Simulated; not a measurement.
# Sensitivity of the G0W0 gap of AlPO4 (I-4)

Aim: change settings of a G0W0 run on AlPO4 (I-4) and see what moves.

Method: G0W0 on LDA, plane waves, PAW; PAW set soft_1.

In doubt: masses and optical values from hybrid runs of this build are listed as unsure (step 3), which bears on the screening that GW takes from such a start.

## Step 1: The structure

It takes space group I-4 (No. 82, tetragonal). Conventional cell: a = 5.021 Å, b = 5.021 Å, c = 7.378 Å, α = 90.00°, β = 90.00°, γ = 90.00°. Nearest to Al lie 4 O at 1.73 Å. Nearest to P lie 4 O at 1.52 Å. Nearest to O lie 1 P at 1.52 Å and 1 Al at 1.73 Å. Farther neighbours and most contacts between anions are not listed.

Coordinates:

```cif
data_structure
_symmetry_space_group_name_H-M 'I-4'
_symmetry_Int_Tables_number 82
_cell_length_a 5.0207
_cell_length_b 5.0207
_cell_length_c 7.3782
_cell_angle_alpha 90.000
_cell_angle_beta 90.000
_cell_angle_gamma 90.000
_cell_volume 185.99
loop_
_atom_site_label
_atom_site_type_symbol
_atom_site_symmetry_multiplicity
_atom_site_Wyckoff_symbol
_atom_site_fract_x
_atom_site_fract_y
_atom_site_fract_z
_atom_site_occupancy
Al1 Al 2 a 0.00000 0.00000 0.00000 1
P1 P 2 c 0.00000 0.50000 0.25000 1
O1 O 8 g 0.23053 0.59440 0.36758 1
```

The cell and positions are those that the Materials Project relaxed with its own functionals (PBE, PBE+U or r2SCAN), kept fixed.

## Step 2: The base run: 4×4×4 mesh, 342 empty bands, screening to 138 eV, PAW set soft_1 files

G0W0 replaces the xc potential by the self-energy, built once from these orbitals. Only a window of levels is corrected, while the sums run over the empty bands that the input names. This step takes PAW set soft_1 files.

The input, input.yaml:

```yaml
crystal:
  lattice:
    - [-2.5103561541, 2.5103561541, 3.6890807833]
    - [2.5103561541, -2.5103561541, 3.6890807833]
    - [2.5103561541, 2.5103561541, -3.6890807833]
  atoms:
    - { symbol: Al, position: [0.0, 0.0, 0.0] }
    - { symbol: P, position: [0.75, 0.25, 0.5] }
    - { symbol: O, position: [0.96197863, 0.59811174, 0.82492434] }
    - { symbol: O, position: [0.86294571, 0.03802137, 0.63613311] }
    - { symbol: O, position: [0.7731874, 0.13705429, 0.17507566] }
    - { symbol: O, position: [0.40188826, 0.2268126, 0.36386689] }
kpoints:
  mp_grid: { grid: [4, 4, 4] }
hamiltonian:
  xc: lda
  pseudopotentials: { kind: paw, paw: { folder: soft_1 }, xc_functional: pbe }
scf:
  occupations: { method: fixed }
gw:
  n_empty_bands: 342
  ecut_chi: 138
  qp_bands: [v2, c2]
  qp_kpoints: band_edges
  screening: { model: contour_deformation }
```

Run with:

```sh
$ dft run input.yaml --threads 2 --pin off --max-ram 73728MiB --backend cuda --events-out ev --progress --plain --runs-dir out --devices 1 --max-vram 13GiB
```

Numbers of over 12 decimals in the logs are rounded to 6 here.

What it wrote:

```text
GPUs: using 1 of 1 available (devices: 1).
Engine: dft, x86_64-unknown-linux-gnu
Pseudopotentials: kind: paw
Pseudopotential: Al, paw, valence charge 3, recommended cutoff 420 eV (normal), soft_1/Al.paw
Pseudopotential: P, paw, valence charge 5, recommended cutoff 420 eV (normal), soft_1/P.paw
Pseudopotential: O, paw, valence charge 6, recommended cutoff 420 eV (normal), soft_1/O.paw
Functional definition: SPW92
  exchange = slater_x
  correlation = pw_c
device memory: the entry about to start is reckoned to put 0.8 GiB on a device that reports 45.5 GiB free (of which the cap on the GPU budget leaves the run 13.0 GiB)
GPU FFT provider: cuFFT
GPU libraries: cuBLAS 13.8.2, cuFFT 12.4.0, cuSOLVER 12.3.4
Crystal: 6 atoms, lattice volume = 92.993 Å³
Basis set: ecut = 420 eV, 1849 PW (Γ)
Bands: 22, of which v1, the nominal top of the filled ones, is band 16 counted from 1 (15 counted from 0)
Symmetry: 4 space group operations
Space group: I-4 (ITA 82), of the structure as read, at distance tolerance 4.5e-5 Å
k-points: 14 of 64 (time reversal used)
Non-local potential: Al, projectors of the file, l = 0: 2, l = 1: 2, l = 2: 1
Non-local potential: P, projectors of the file, l = 0: 2, l = 1: 2, l = 2: 1
Non-local potential: O, projectors of the file, l = 0: 2, l = 1: 2, l = 2: 1
PAW form: soft (Blöchl's): semilocal exchange-correlation on the pseudo side does not see the compensation charge
PAW frozen core: Al, regenerated for the run's functional, and the local potential with it (the file was generated under x = pbe(κ = 0.804, μ = 0.219515), c = pbe(β = 0.066725))
PAW frozen core: P, regenerated for the run's functional, and the local potential with it (the file was generated under x = pbe(κ = 0.804, μ = 0.219515), c = pbe(β = 0.066725))
PAW frozen core: O, regenerated for the run's functional, and the local potential with it (the file was generated under x = pbe(κ = 0.804, μ = 0.219515), c = pbe(β = 0.066725))
PAW one-centre angular grid: Al, 110 points (default); XC on 64 Gauss nodes
PAW one-centre angular grid: P, 110 points (default); XC on 64 Gauss nodes
PAW one-centre angular grid: O, 110 points (default); XC on 64 Gauss nodes
Initial density: superposition of atomic densities (chi_scale 0.1, normalization cell, long waves kept (reshape's long-wave potential 0.00 eV rms))
Initial wavefunctions: pseudopotential atomic-orbital guess
GPU buffer pool allocated for 46656 grid points (all kernels)
GPU transforms: local potential and band sums: pruned to the plane-wave sphere, on 36×36×36
Functional: x = slater, c = lda
SCF iter   1: F=—  HF=-3469.267901 eV  |F-HF|=—  |Δ(HF+E_count)|=         —  Δρ=1.15e-1  dr2=1.08e1  ethr=3.10e-3  ⟨swp⟩=5.5  Hψ=1611  notcnv=0  defer=41
[...]
NSCF: frozen V_eff on 1 k-points
SCF converged after 7 iterations
Free energy (F): -3465.888687 eV
Harris-Foulkes:  -3465.888687 eV  (|F-HF|=2.20e-8)
Internal energy: -3465.888687 eV  (E = F + TS)
E sigma→0 (E₀):  -3465.888687 eV
Fermi energy:    0.141935 eV
--- Per-component energies (eV) ---
  E_band       = -213.687256
  E_kinetic    = 785.371731
  E_local      = -2463.972084  (includes V_loc(G=0)·N_el)
  E_nonlocal   = 260.298424
  E_hartree    = 927.809066
  E_xc         = -393.322011
  E_vxc        = -455.596353  (∫ρ·V_xc dr)
  E_paw        = -1585.955772  (= ΣΔE_a)
  E_vpaw       = -195.402634  (= ΣTr[D̂ρ^β])
  E_aug_tail   = 0.003257  (compensation charges beyond the density's cutoff)
  E_ewald      = -996.682051
  E_core_change = 0.560754  (= ΣΔE_core)
  E_smearing   = -0.000000  (= −TS)
  E_closure    = -0.000000  (closes the sum)
  Σ components = -3465.888687   (vs F -3465.888687, Δ=0.00e0)
--- Band table (eV; the first three rows and the last of 14) ---
  k-point 0: bands = [... 12 lower, -1.5760, -0.4258, 0.1419, 0.1419, 5.7755, 8.7758, 10.3606, 10.3606, ... 2 higher]
  k-point 1: bands = [... 12 lower, -1.6480, -0.3763, -0.0200, 0.0239, 6.9015, 9.2966, 9.5599, 10.1163, ... 2 higher]
  k-point 2: bands = [... 12 lower, -1.4408, -0.4064, -0.1540, -0.1426, 8.5700, 9.1635, 9.9671, 10.0247, ... 2 higher]
  k-point 13: bands = [... 12 lower, -1.9526, -0.7281, -0.1291, -0.1291, 8.4413, 8.9465, 10.1060, 10.1060, ... 2 higher]
--- G₀W₀: contour deformation, 6 samples at zero and on the imaginary axis and 2 off it, 64 q-points, 342 empty bands' worth ---
  eigenvalues of the whole cell's RPA ε∞ on this k-mesh (on a slab, of 1 + 4πα/V) = 2.0890, 2.0890, 2.0980; static W/v taken at q = 0 is 0.478018
  bands read: the sum over 358 bands ends inside a degenerate multiplet in 1 slot, whose members it reads at an even weight; the widest, k=13: bands 358 to 359 (counted from 1) at 1/2 each
  gw.qp_kpoints: band_edges: 14 of 14 stored k-points solved, in 1 pass; an edge of the gap read off the rows below is read off those points alone
    ik  band        ε_KS         Σx   Σc(E_QP)       V_xc       Z   E_QP_lin       E_QP  E_QP is
     0    15      0.1419   -26.5342     3.9902   -20.7517  0.8056    -1.6781    -1.6503  root
     0    16      0.1419   -26.5342     3.9902   -20.7517  0.8056    -1.6781    -1.6503  root
     0    17      5.7755    -6.0216    -3.0414   -10.5292  0.8774     7.2529     7.2417  root
     0    18      8.7758    -6.2277    -3.8102   -12.0328  0.8626    10.7961    10.7706  root
     1    15     -0.0200   -26.4417     4.0083   -20.6206  0.8050    -1.8618    -1.8328  root
     1    16      0.0239   -26.5151     4.0021   -20.7111  0.8052    -1.8063    -1.7780  root
     1    17      6.9015    -6.4888    -3.0692   -11.1217  0.8717     8.4789     8.4652  root
     1    18      9.2966    -6.7060    -4.0002   -12.7947  0.8589    11.4147    11.3850  root
[...]
13    15     -0.1291   -26.3857     3.9991   -20.5734  0.8048    -1.9714    -1.9423  root
    13    16     -0.1291   -26.3857     3.9991   -20.5734  0.8048    -1.9714    -1.9423  root
    13    17      8.4413    -5.4846    -3.1728   -10.2645  0.8703    10.0644    10.0483  root
    13    18      8.9465    -7.6226    -3.3299   -12.8334  0.8575    10.8508    10.8274  root
```

Run time: 43 s. Hardware: 1 × NVIDIA H100 80GB HBM3 (shared by 6 runs) with 2 threads of AMD EPYC 7R13 (Zen 3), shared host; peak memory 1.5 GiB.

Reading the cycles: dr2 is the Hartree energy of the density residual (eV), the measure of convergence; HF is the Harris–Foulkes estimate of the energy, which meets the free energy F at convergence.

This step gave:

| Property | Result |
| --- | --- |
| bands summed | 358 |
| RPA ε∞ on this mesh (eigenvalues) | 2.089, 2.089, 2.098 |
| plane waves in the screening matrix | 331 |
| q-points in the mesh | 64 |
| G0W0 gap on the mesh | 8.892 eV |
| k of the valence top | 0, 0, 0 |
| k of the conduction bottom | 0, 0, 0 |
| starting gap on the mesh | 5.634 eV |
| Z at the valence top | 0.8056 |
| Z at the conduction bottom | 0.8774 |
| least direct G0W0 gap on the computed points | 8.892 eV |

The gap on the mesh goes from 5.63 eV to 8.89 eV, a correction of +3.26 eV. Between the two edge states, bare exchange in place of the xc potential would open the gap by 10.29 eV, and correlation takes back 7.03 eV.

## Step 3: Variant: starting point

This step: G0W0 on Hartree-Fock, plane waves, PAW; PAW set soft_1.

Changes to input.yaml since step 2:

```diff
@@ -15,4 +15,4 @@
 hamiltonian:
-  xc: lda
-  pseudopotentials: { kind: paw, paw: { folder: soft_1 }, xc_functional: pbe }
+  xc: hf
+  pseudopotentials: { kind: paw, paw: { folder: soft_1 } }
 scf:
@@ -20,4 +20,4 @@
 gw:
-  n_empty_bands: 342
-  ecut_chi: 138
+  n_empty_bands: 211
+  ecut_chi: 100
   qp_bands: [v2, c2]
```

What it wrote:

```text
GPUs: using 1 of 1 available (devices: 1).
[...]
davidson cushion auto → on  (no smearing: the cushion is to keep the highest requested band from converging to the state above it; pin scf.eigensolver.cushion to override)
[...]
GPU FFT provider: cuFFT
GPU libraries: cuBLAS 13.8.2, cuFFT 12.4.0, cuSOLVER 12.3.4
Crystal: 6 atoms, lattice volume = 92.993 Å³
Basis set: ecut = 420 eV, 1849 PW (Γ)
Bands: 22, of which v1, the nominal top of the filled ones, is band 16 counted from 1 (15 counted from 0)
[... 1 set-up line as in the run before ...]
[...]
k-points: 14 of 64 (time reversal used)
[...]
GPU buffer pool allocated for 46656 grid points (all kernels)
[...]
SCF iter   1: F=—  HF=-3512.675243 eV  |F-HF|=—  |Δ(HF+E_count)|=         —  Δρ=1.30e-1  dr2=1.37e1  ethr=1.00e-1  ⟨swp⟩=5.4  Hψ=1131  notcnv=0
[...]
SCF iter   5: F=-3508.878372 eV  HF=-3508.878557 eV  |F-HF|=1.86e-4  |Δ(HF+E_count)|=   1.05e-3  Δρ=5.86e-4  dr2=3.66e-4  ethr=1.07e-5  ⟨swp⟩=4.0  Hψ=979  notcnv=0
SCF 1 stopped early in 5 iterations: F = -3508.878372 eV  dr2 = 3.66e-4
[...]
GPU FFT provider: cuFFT
GPU libraries: cuBLAS 13.8.2, cuFFT 12.4.0, cuSOLVER 12.3.4
[...]
GPU buffer pool allocated for 46656 grid points (all kernels)
[...]
Free energy (F): -3515.357470 eV
Frozen-core exchange: fock
[...]
Internal energy: -3515.357470 eV  (E = F + TS)
E sigma→0 (E₀):  -3515.357470 eV
Fermi energy:    -5.462122 eV
[...]
--- Band table (eV; the first three rows and the last of 14) ---
  k-point 0: bands = [... 12 lower, -7.3148, -6.1518, -5.4621, -5.4621, 10.3058, 14.4561, 16.7800, 16.7800]
  k-point 1: bands = [... 12 lower, -7.4655, -6.0787, -5.6578, -5.5998, 11.4582, 14.8537, 15.3577, 15.8487]
  k-point 2: bands = [... 12 lower, -7.3628, -6.1333, -5.7929, -5.7875, 13.1202, 13.9395, 15.8017, 16.2523]
  k-point 13: bands = [... 12 lower, -7.9405, -6.5297, -5.7636, -5.7636, 13.0524, 13.7924, 15.7172, 15.7172]
  guard bands above this table: 2 of the run's 22 bands. The solve was not asked for them (output.publish_guard_bands: true or output.eigenvalues: true publishes all)
[...]
0    15     -5.4621   -26.7275     2.4845   -26.7194  0.9089    -2.9967    -2.9857  root
     0    16     -5.4621   -26.7275     2.4845   -26.7194  0.9089    -2.9967    -2.9857  root
     0    17     10.3058    -3.6555    -1.8270    -3.6630  0.9499     8.4900     8.4863  root
     0    18     14.4561    -4.0519    -2.1807    -4.0579  0.9432    12.2872    12.2814  root
     1    15     -5.6578   -26.6389     2.4825   -26.6311  0.9087    -3.1942    -3.1832  root
     1    16     -5.5998   -26.7213     2.4859   -26.7132  0.9088    -3.1331    -3.1220  root
     1    17     11.4582    -3.6518    -1.7905    -3.6564  0.9491     9.6760     9.6724  root
     1    18     14.8537    -2.6367    -1.9404    -2.6403  0.9488    12.9215    12.9169  root
[...]
13    15     -5.7636   -26.6166     2.4774   -26.6086  0.9087    -3.3053    -3.2943  root
    13    16     -5.7636   -26.6166     2.4774   -26.6086  0.9087    -3.3053    -3.2943  root
    13    17     13.0524    -3.2234    -1.7880    -3.2263  0.9486    11.2711    11.2673  root
    13    18     13.7924    -3.8077    -1.7578    -3.8099  0.9470    12.0404    12.0367  root
```

Elapsed: 28 s, on 1 × NVIDIA H100 80GB HBM3 (shared by 6 runs) with 2 threads; peak memory 1.6 GiB.

The G0W0 gap on the mesh is 11.472 eV.

Against the base:

```
              setting  base       variant
                start   LDA  Hartree-Fock
          empty bands   342           211
screening cutoff (eV)   138           100
```

```
                                    quantity  variant   base
                    starting gap on the mesh   15.768  5.634
                        G0W0 gap on the mesh   11.472  8.892
least direct G0W0 gap on the computed points   11.472  8.892
                        Z at the valence top    0.909  0.806
                  Z at the conduction bottom    0.950  0.877
```

## Step 4: Variant: accuracy level

This step: G0W0 on LDA, plane waves, PAW; PAW set soft_1.

Changes to input.yaml since step 3:

```diff
@@ -15,4 +15,4 @@
 hamiltonian:
-  xc: hf
-  pseudopotentials: { kind: paw, paw: { folder: soft_1 } }
+  xc: lda
+  pseudopotentials: { kind: paw, paw: { folder: soft_1 }, xc_functional: pbe }
 scf:
@@ -25 +25,2 @@
   screening: { model: contour_deformation }
+accuracy: high
```

What it wrote:

```text
GPUs: using 1 of 1 available (devices: 1).
[...]
GPU FFT provider: cuFFT
GPU libraries: cuBLAS 13.8.2, cuFFT 12.4.0, cuSOLVER 12.3.4
Crystal: 6 atoms, lattice volume = 92.993 Å³
Basis set: ecut = 420 eV, 1849 PW (Γ)
Bands: 22, of which v1, the nominal top of the filled ones, is band 16 counted from 1 (15 counted from 0)
[... 1 set-up line as in the run before ...]
[...]
k-points: 14 of 64 (time reversal used)
[...]
GPU buffer pool allocated for 91125 grid points (all kernels)
[...]
SCF iter   1: F=—  HF=-3469.267912 eV  |F-HF|=—  |Δ(HF+E_count)|=         —  Δρ=1.15e-1  dr2=1.08e1  ethr=3.10e-3  ⟨swp⟩=5.5  Hψ=1608  notcnv=0  defer=44
[...]
SCF iter   7: F=-3465.888691 eV  HF=-3465.888691 eV  |F-HF|=2.80e-8  |Δ(HF+E_count)|=   9.05e-7  Δρ=1.60e-5  dr2=6.73e-8  ethr=3.13e-10  ⟨swp⟩=12.3  Hψ=2015  notcnv=0
SCF 1 converged in 7 iterations: F = -3465.888691 eV  dr2 = 6.73e-8
[...]
NSCF: frozen V_eff on 14 k-points, pencils in batches of 32, up to order 88
[...]
G₀W₀ screening: q 1/14
[... further progress lines ...]
[...]
SCF converged after 7 iterations
Free energy (F): -3465.888691 eV
[...]
Internal energy: -3465.888691 eV  (E = F + TS)
E sigma→0 (E₀):  -3465.888691 eV
Fermi energy:    0.141902 eV
[...]
--- Band table (eV; the first three rows and the last of 14) ---
  k-point 0: bands = [... 12 lower, -1.5761, -0.4258, 0.1419, 0.1419, 5.7755, 8.7758, 10.3606, 10.3606, ... 2 higher]
  k-point 1: bands = [... 12 lower, -1.6480, -0.3763, -0.0201, 0.0238, 6.9015, 9.2966, 9.5599, 10.1163, ... 2 higher]
  k-point 2: bands = [... 12 lower, -1.4408, -0.4065, -0.1540, -0.1427, 8.5700, 9.1635, 9.9671, 10.0247, ... 2 higher]
  k-point 13: bands = [... 12 lower, -1.9526, -0.7281, -0.1291, -0.1291, 8.4413, 8.9465, 10.1060, 10.1060, ... 2 higher]
[...]
0    15      0.1419   -26.5342     4.1493   -20.7517  0.8083    -1.5142    -1.4913  root
     0    16      0.1419   -26.5342     4.1493   -20.7517  0.8083    -1.5142    -1.4913  root
     0    17      5.7755    -6.0216    -3.0261   -10.5292  0.8785     7.2685     7.2569  root
     0    18      8.7758    -6.2277    -3.7324   -12.0328  0.8631    10.8764    10.8485  root
     1    15     -0.0201   -26.4418     4.1656   -20.6206  0.8076    -1.6995    -1.6756  root
     1    16      0.0238   -26.5151     4.1606   -20.7111  0.8079    -1.6429    -1.6195  root
     1    17      6.9015    -6.4888    -3.0333   -11.1217  0.8727     8.5156     8.5011  root
     1    18      9.2966    -6.7060    -3.9180   -12.7947  0.8595    11.4997    11.4672  root
[...]
13    15     -0.1291   -26.3857     4.1575   -20.5734  0.8075    -1.8080    -1.7839  root
    13    16     -0.1291   -26.3857     4.1575   -20.5734  0.8075    -1.8080    -1.7839  root
    13    17      8.4413    -5.4846    -3.1236   -10.2645  0.8709    10.1149    10.0975  root
    13    18      8.9465    -7.6226    -3.2554   -12.8334  0.8586    10.9276    10.9018  root
```

Wall time 13 s (1 × NVIDIA H100 80GB HBM3 (shared by 6 runs) with 2 threads); peak memory 1.2 GiB; 14 s of CPU time.

The G0W0 gap on the mesh is 8.748 eV.

Against the base:

```
              setting  base  variant
          empty bands   342      211
screening cutoff (eV)   138      100
             accuracy     -     high
```

```
                                    quantity  variant   base
                    starting gap on the mesh    5.634  5.634
                        G0W0 gap on the mesh    8.748  8.892
least direct G0W0 gap on the computed points    8.748  8.892
                        Z at the valence top    0.808  0.806
                  Z at the conduction bottom    0.878  0.877
```

## Step 5: What came out

| Property | Result |
| --- | --- |
| base | 8.89 eV, 43 s |
| starting point | 11.47 eV, 28 s |
| accuracy level | 8.75 eV, 13 s |

What this shows: Starting point: the gap moves by +2.58 eV. The variant differs from the base in start, empty bands and screening cutoff together, so the change can't be laid to one of them. Accuracy level: the gap moves by −0.14 eV and the time by a factor of 0.30. The variant differs from the base in empty bands, screening cutoff and accuracy together, so the change can't be laid to one of them. All runs here use a coarse mesh and modest cutoffs; they test settings and are not final values.

[Paths, hosts, dates, memory and timing lines, banners, echoed tables and standing remarks are left out of the program output.]

[Logs are printed without paths, hosts, clocks, repeated set-up lines and the standing remarks that a program may print on its own settings, such as how far it seeks lower states.]

[Runs of the session that timed out or met a known fault of the program may be left out.]

[Cells called generated may have been cut or substituted from an entry of the Crystallography Open Database or the Materials Project.]

[Hosts, paths, dates, database ids (printed as entryN), source tags and the programs' standing remarks are cut or masked in the printed files.]
